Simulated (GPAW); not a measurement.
Planning a run of GPAW 26.7.0 on PbI2 (P-3m1). The input:

```python
import json
import numpy as np
from gpaw.mpi import world
from gpaw.response.g0w0 import G0W0

gw = G0W0('full.gpw',
    filename='gw',
    kpts=[0, 1],
    bands=(12, 16),
    ecut=39,
    nbands=69,
    integrate_gamma='WS',
    ppa=True,
    xc='rALDA',
    fxc_mode='GWG')
gw.calculate()
res = {mode: {k: v for k, v in r.items() if k != 'sigma_eskwn'}
       for mode, r in gw.all_results.items()}

if world.rank == 0:
    with open('result.json', 'w') as f:
        json.dump(res, f, default=lambda x: x.tolist())
```

```sh
mpirun -n 4 gpaw python run.py
```

The stored states that it reads are on a 3×3×2 mesh. The structure is trigonal, space group P-3m1 (No. 164). Conventional cell: a = 4.555 Å, b = 4.555 Å, c = 6.977 Å, α = 90.00°, β = 90.00°, γ = 120.00°. Pb has 6 I at 3.21 Å nearest. Nearest to I lie 3 Pb at 3.21 Å. Farther neighbours and most contacts between anions are not listed.

**Question.** How long will it take on 4 MPI ranks of Arm Neoverse V1, shared host, and how much memory?

It took 36 s; on shared hardware allow 18 s to 71 s. Peak host memory was 2.4 GiB.

The screening grows as filled bands × empty bands × pairs of k points, times the square of the screening basis for the matrix.

[Paths, hosts, dates, memory and timing lines, banners, echoed tables and standing remarks are left out of the program output.]

[Logs are printed without paths, hosts, clocks, repeated set-up lines and the standing remarks that a program may print on its own settings, such as how far it seeks lower states.]

[Runs of the session that timed out or met a known fault of the program may be left out.]

[Hosts, paths, dates, database ids (printed as entryN), source tags and the programs' standing remarks are cut or masked in the printed files.]
